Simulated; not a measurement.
# From HSE06 to G0W0: CrPbO4 (Crocoite)

Aim: the quasiparticle gap of CrPbO4 (Crocoite), starting from HSE06.

Program: an electronic-structure code. Level of theory: HSE06, then G0W0 on it, plane waves, PAW. Results are calculated unless marked as measured.

**Experimental background.**

- Gap 2.3 eV: direct gap from Urbach-type edge fit; optical absorption; 300 K; bulk crystal (20 um platelet cleaved from natural crystal) (“Effects of high-pressure on the structural, vibrational, and electronic properties of monazite-type PbCrO4”, 2011, arxiv:1111.3765).

Report form: the programs' logs are mostly left out.

In doubt: masses and optical values from hybrid runs of this build are listed as unsure (step 3), which bears on the screening that GW takes from such a start.

## (1) The structure

It takes space group P2_1/c (No. 14, monoclinic). The conventional cell has a = 6.790 Å, b = 7.430 Å, c = 8.718 Å, α = 90.00°, β = 127.10°, γ = 90.00°. Cr has 4 O at 1.63 to 1.66 Å nearest. Pb has 6 O at 2.46 to 2.73 Å nearest. Nearest to O lie 1 Cr at 1.66 Å and 2 Pb at 2.46 to 2.54 Å. O has 1 Cr at 1.64 Å and 1 Pb at 2.47 Å nearest. Nearest to O lie 1 Cr at 1.64 Å and 1 Pb at 2.53 Å. O has 1 Cr at 1.63 Å and 2 Pb at 2.56 to 2.73 Å nearest. Farther neighbours and most contacts between anions are not listed.

Geometry: measured cell, ions relaxed with LDA. The runs that relaxed it are not among those shown. Spin-orbit coupling is left out unless a step names it. The default PAW set here is soft_2. Its files were made with PBE.

## (2) The starting point: HSE06

HSE06 mixes in a quarter of exact exchange at short range.

This step: DFT, HSE06, plane waves, PAW.

input.yaml reads:

```yaml
crystal:
  lattice:
    - [6.79, 0.0, 0.0]
    - [0.0, 7.43, 0.0]
    - [-5.2586571924, 0.0, 6.9533725059]
  atoms:
    - { symbol: Cr, position: [0.6827455781, 0.1648256637, 0.7987421291] }
    - { symbol: Cr, position: [0.3172544219, 0.6648256637, 0.7012578709] }
    - { symbol: Cr, position: [0.3172544219, 0.8351743363, 0.2012578709] }
    - { symbol: Cr, position: [0.6827455781, 0.3351743363, 0.2987421291] }
    - { symbol: Pb, position: [0.1871410961, 0.1341125341, 0.7842370291] }
    - { symbol: Pb, position: [0.8128589039, 0.6341125341, 0.7157629709] }
    - { symbol: Pb, position: [0.8128589039, 0.8658874659, 0.2157629709] }
    - { symbol: Pb, position: [0.1871410961, 0.3658874659, 0.2842370291] }
    - { symbol: O, position: [0.6494316439, 0.0945511798, 0.9623487129] }
    - { symbol: O, position: [0.3505683561, 0.5945511798, 0.5376512871] }
    - { symbol: O, position: [0.3505683561, 0.9054488202, 0.0376512871] }
    - { symbol: O, position: [0.6494316439, 0.4054488202, 0.4623487129] }
    - { symbol: O, position: [0.8549356126, 0.3467126587, 0.8754310506] }
    - { symbol: O, position: [0.1450643874, 0.8467126587, 0.6245689494] }
    - { symbol: O, position: [0.1450643874, 0.6532873413, 0.1245689494] }
    - { symbol: O, position: [0.8549356126, 0.1532873413, 0.3754310506] }
    - { symbol: O, position: [0.1828208078, 0.5129152685, 0.7454805302] }
    - { symbol: O, position: [0.8171791922, 1.0129152685, 0.7545194698] }
    - { symbol: O, position: [0.8171791922, 0.4870847315, 0.2545194698] }
    - { symbol: O, position: [0.1828208078, -0.0129152685, 0.2454805302] }
    - { symbol: O, position: [0.4038137271, 0.2105375638, 0.6106746281] }
    - { symbol: O, position: [0.5961862729, 0.7105375638, 0.8893253719] }
    - { symbol: O, position: [0.5961862729, 0.7894624362, 0.3893253719] }
    - { symbol: O, position: [0.4038137271, 0.2894624362, 0.1106746281] }
kpoints:
  mp_grid: { grid: [4, 2, 2] }
  band_path:
    path:
      - [0.0, 0.0, 0.0]
      - [0.0, 0.5, 0.0]
      - [0.0, 0.5, 0.5]
      - [0.0, 0.0, 0.5]
      - [-0.5, 0.0, 0.5]
      - [-0.5, 0.5, 0.5]
      - [-0.5, 0.5, 0.0]
      - [-0.5, 0.0, 0.0]
      - [-0.5, 0.0, 0.25]
    npoints: 1
hamiltonian:
  xc: hse06
scf:
  occupations: { method: fixed }
  n_extra_bands: 12
output:
  eigenvalues: true
```

Started as:

```
$ dft run input.yaml --threads 24 --pin off --max-ram 82944MiB --backend cuda --events-out ev --progress --plain --runs-dir out --devices 1 --max-vram 78GiB
```

Run time: 25 s. Hardware: 1 × NVIDIA GB200 (shared by 2 runs) with 24 threads of Arm Neoverse V2, shared host; peak memory 2.7 GiB; 4.1 min of CPU time.

This step gave:

| Property | Result |
| --- | --- |
| gap | 2.758 eV |
| valence top at | k = (-0.500, 0.000, 0.250) |
| conduction bottom at | Y_2 |
| least direct gap | 2.845 eV |
| exact-exchange fraction | 0.25 |

Over mesh and listed points the gap is 2.758 eV, from k = (-0.500, 0.000, 0.250) to k = (-0.500, 0.000, 0.000). The least direct gap found is 2.845 eV, at k = (-0.500, 0.000, 0.000). On the 4×2×2 mesh alone the same run gives 2.824 eV, so that mesh misses an edge of HSE06: 2.824 − 2.758 = +0.066 eV.

## (3) G0W0 on the 2×2×2 mesh

G0W0 replaces the xc potential by a self-energy built once from the orbitals of the start. Levels are corrected in the window of bands that the input names, at points of the mesh.

This step: G0W0 on HSE06, plane waves, PAW.

Changes to input.yaml since step 2:

```diff
@@ -31,15 +31,3 @@
 kpoints:
-  mp_grid: { grid: [4, 2, 2] }
-  band_path:
-    path:
-      - [0.0, 0.0, 0.0]
-      - [0.0, 0.5, 0.0]
-      - [0.0, 0.5, 0.5]
-      - [0.0, 0.0, 0.5]
-      - [-0.5, 0.0, 0.5]
-      - [-0.5, 0.5, 0.5]
-      - [-0.5, 0.5, 0.0]
-      - [-0.5, 0.0, 0.0]
-      - [-0.5, 0.0, 0.25]
-    npoints: 1
+  mp_grid: { grid: [2, 2, 2] }
 hamiltonian:
@@ -48,4 +36,7 @@
   occupations: { method: fixed }
-  n_extra_bands: 12
-output:
-  eigenvalues: true
+gw:
+  n_empty_bands: 427
+  ecut_chi: 66
+  qp_bands: [v4, c4]
+  qp_kpoints: band_edges
+  screening: { model: contour_deformation }
```

Run time: 39 s. Hardware: 1 × NVIDIA GB200 (shared by 2 runs) with 24 threads; peak memory 3.1 GiB; 2.8 min of CPU time.

This step gave:

```
bands summed                                    : 531
RPA ε∞ on this mesh (eigenvalues)               : 3.662, 3.870, 4.712
plane waves in the screening matrix             : 431
q-points in the mesh                            : 8
G0W0 gap over the corrected points              : 3.843 eV
k of the valence top                            : -0.5, 0, -0.5
k of the conduction bottom                      : -0.5, 0, 0
starting gap on the mesh                        : 2.832 eV
Z at the valence top                            : 0.7848
Z at the conduction bottom                      : 0.7648
least direct G0W0 gap over the corrected points : 3.911 eV
```

Over all 8 irreducible mesh points the G0W0 gap is 3.843 eV, from k = (-0.500, 0.000, -0.500) to k = (-0.500, 0.000, 0.000). The HSE06 gap of this run on the mesh is 2.832 eV. The two states that bound the G0W0 gap lie that far apart at the start, so the correction of the gap is 3.843 − 2.832 = +1.011 eV. The start of this run differs from the step before in mesh (4×2×2 and 2×2×2).

Labels follow the order of the start: v1 is the top filled band, c1 the lowest empty one; levels that stay degenerate share a row, the window can cut a multiplet, doubted levels are not marked in this list, bands outside the window were not corrected, and the list may be a part of the corrected levels. The levels before and after the correction (eV, zero at the valence-band top of each column):

|  | conduction bottom | valence top |
| --- | --- | --- |
| HSE06 | 2.83 | 0.00 |
| G0W0 | 3.84 | 0.00 |

|  | level | occupation | energy (eV) |
| --- | --- | --- | --- |
| HSE06 | (-0.5 0 0) v3 | 2 | -0.721 |
| HSE06 | (-0.5 0 0) v2 | 2 | -0.441 |
| HSE06 | (-0.5 0 0) v1 | 2 | -0.021 |
| HSE06 | (-0.5 0 0) c1 | 0 | 2.832 |
| HSE06 | (-0.5 0 0) c2 | 0 | 3.353 |
| HSE06 | (-0.5 0 0) c3 | 0 | 3.387 |
| HSE06 | (-0.5 0 -0.5) v3 | 2 | -0.886 |
| HSE06 | (-0.5 0 -0.5) v2-v1 | 2 | 0.000 |
| HSE06 | (-0.5 0 -0.5) c1-c2 | 0 | 3.118 |
| HSE06 | (-0.5 0 -0.5) c3 | 0 | 3.469 |
| G0W0 | (-0.5 0 0) v3 | 2 | -0.719 |
| G0W0 | (-0.5 0 0) v2 | 2 | -0.343 |
| G0W0 | (-0.5 0 0) v1 | 2 | -0.068 |
| G0W0 | (-0.5 0 0) c1 | 0 | 3.843 |
| G0W0 | (-0.5 0 0) c2 | 0 | 4.399 |
| G0W0 | (-0.5 0 0) c3 | 0 | 4.470 |
| G0W0 | (-0.5 0 -0.5) v3 | 2 | -0.774 |
| G0W0 | (-0.5 0 -0.5) v2-v1 | 2 | 0.000 |
| G0W0 | (-0.5 0 -0.5) c1-c2 | 0 | 4.159 |
| G0W0 | (-0.5 0 -0.5) c3 | 0 | 4.524 |

The parts of the quasiparticle energy for the two states that bound the G0W0 gap, in eV on the run's own scale (QP = start + Σx + Σc − Vxc, with Σc at the quasiparticle energy):

| edge | k | band | start | Σx | Σc | Vxc | Z | QP |
| --- | --- | --- | --- | --- | --- | --- | --- | --- |
| valence top | (-0.500, 0.000, -0.500) | 103 | 5.195 | −23.562 | 2.678 | −21.182 | 0.785 | 5.493 |
| conduction bottom | (-0.500, 0.000, 0.000) | 105 | 8.027 | −17.298 | −4.541 | −23.149 | 0.765 | 9.336 |

For a hybrid start, Vxc holds its share of exact exchange.

## (4) The runs together

Each gap is the least one over the points named; times are wall times on shared hosts, not benchmarks. A G0W0 time includes the run's own self-consistent start. Runs with listed points see these and the mesh alone, so an edge that moves elsewhere is missed.

| level | mesh | files, cutoff | bands summed, screening | points | gap (eV) | valence top | conduction bottom | least direct gap (eV) | time |
| --- | --- | --- | --- | --- | --- | --- | --- | --- | --- |
| HSE06 | 4×2×2 | soft_2 PAW, 420 eV | - | mesh and listed points | 2.758 | (-0.500, 0.000, 0.250) | (-0.500, 0.000, 0.000) | 2.845 | 25 s |
| G0W0@HSE06 | 2×2×2 | soft_2 PAW, 420 eV | 531, 66 eV | all 8 irreducible mesh points | 3.843 | (-0.500, 0.000, -0.500) | (-0.500, 0.000, 0.000) | 3.911 | 39 s |

Computed less measured, in eV, for the reports listed at the start; nothing is added to the computed values:

| row | computed (eV) | 2.3 eV (2011) |
| --- | --- | --- |
| HSE06, gap | 2.758 | +0.458 |
| G0W0@HSE06, gap | 3.843 | +1.543 |
| G0W0@HSE06, least direct gap | 3.911 | +1.611 |

## (5) What came out

```yaml
hse06_gap_over_mesh_and_listed_points: 2.758 eV, from k = (-0.500, 0.000, 0.250) to k = (-0.500, 0.000, 0.000)
g0w0_hse06_gap_over_all_8_irreducible_mesh_points: 3.843 eV, from k = (-0.500, 0.000, -0.500) to k = (-0.500, 0.000, 0.000)
gw_settings: 2×2×2 mesh, 427 empty bands, screening to 66 eV
known_limits: finite bands, screening cutoff and k mesh; no spin-orbit coupling in G0W0; no spin polarisation
```

Over all 8 irreducible mesh points the G0W0 gap is 3.843 eV, from k = (-0.500, 0.000, -0.500) to k = (-0.500, 0.000, 0.000). The HSE06 gap of this run on the mesh is 2.832 eV. The two states that bound the G0W0 gap lie that far apart at the start, so the correction of the gap is 3.843 − 2.832 = +1.011 eV. The valence state moves by 5.493 − 5.195 = +0.298 eV and the conduction state by 9.336 − 8.027 = +1.309 eV, on the run's own scale; how far single levels stand from their limit in bands is not shown. Over mesh and listed points, HSE06 puts the valence top at k = (-0.500, 0.000, 0.250), where no G0W0 correction was computed. The G0W0 gap over the whole zone is therefore not known from this run; at its settings it can only be equal to or under the 3.843 eV found, and no correction is carried over from another point. For the start itself the gap is 2.758 eV over mesh and listed points and 2.832 eV on the mesh of the G0W0 run, in runs that differ in mesh (4×2×2 and 2×2×2). No second run with other bands and screening cutoff is shown, so the distance to the basis limit is not known. On another start, G0W0@LDA runs of this series (2×2×2 mesh, soft_2 PAW; not shown as steps) give 3.840 eV with 255 bands and 33 eV, 3.560 eV with 531 bands and 66 eV and 3.471 eV with 1022 bands and 110 eV. The program doubts an edge level of G0W0@LDA with 531 bands (2×2×2, soft_2 PAW). G0W0 on other starts in this series, not shown as steps and not all at these settings: 3.560 eV on LDA (2×2×2, soft_2 PAW, 531 bands, 66 eV) and 3.579 eV on r2SCAN (2×2×2, soft_2 PAW, 531 bands, 66 eV). The program doubts an edge level of G0W0@LDA with 531 bands (2×2×2, soft_2 PAW). Two runs of this series at another level, not shown as steps, test spin-orbit coupling. LDA+SOC against LDA: 1.677 − 1.750 = −0.073 eV, with the same mesh, set of files (read in its fully relativistic form for the spin-orbit run) and cutoff, and both edges at the same k points. The spin-orbit run sees mesh and listed points alone, so its gap is an upper bound: the coupling can move an edge off these points, and the change over the zone, its sign included where it is small, is not known. What spin-orbit coupling does to the G0W0 levels was not computed, so no sum with the G0W0 gap is formed. Against experiment, G0W0@HSE06 at 3.843 eV lies +1.543 eV from 2.3 eV (2011). The differences hold parts that these runs do not separate: finite bands, cutoffs and mesh, points of the zone that were not corrected, the start of G0W0, spin-orbit coupling missing from it, static nuclei, no electron-hole attraction, and what each experiment reads as the gap. How much each gives is not known from the steps shown. The G0W0 runs are scalar-relativistic. The runs have no spin polarisation, and the cell holds Cr; whether a magnetic state lies lower is not shown here. Where d states form a band edge, one-shot GW is known to depend on its start; the orbital character of the edges was not analysed here. No pair of G0W0 runs that differ in the mesh alone is shown (2×2×2 is a supercell whose nearest images lie 14 Å apart), so the error from the mesh is not known here. G0W0 is shown with one set of atomic data (soft_2 PAW), so the error from the files is not known here.

[Paths, hosts, dates, memory and timing lines, banners, echoed tables and standing remarks are left out of the program output.]

[Logs are printed without paths, hosts, clocks, repeated set-up lines and the standing remarks that a program may print on its own settings, such as how far it seeks lower states.]

[Runs of the session that timed out or met a known fault of the program may be left out.]

[Cells called generated may have been cut or substituted from an entry of the Crystallography Open Database or the Materials Project.]

[Hosts, paths, dates, database ids (printed as entryN), source tags and the programs' standing remarks are cut or masked in the printed files.]

[Where an RPA ε∞ is given, it is that of the G0W0 mesh and is not shown converged in it. Names of k-points follow the symmetry that the program found, which can be lower than the space group named. Band edges on a path are those of the sampled points; other points can move an edge, and change direct to indirect where valleys lie close.]

[Hybrid gaps are those of their k-mesh and are not shown converged in it.]
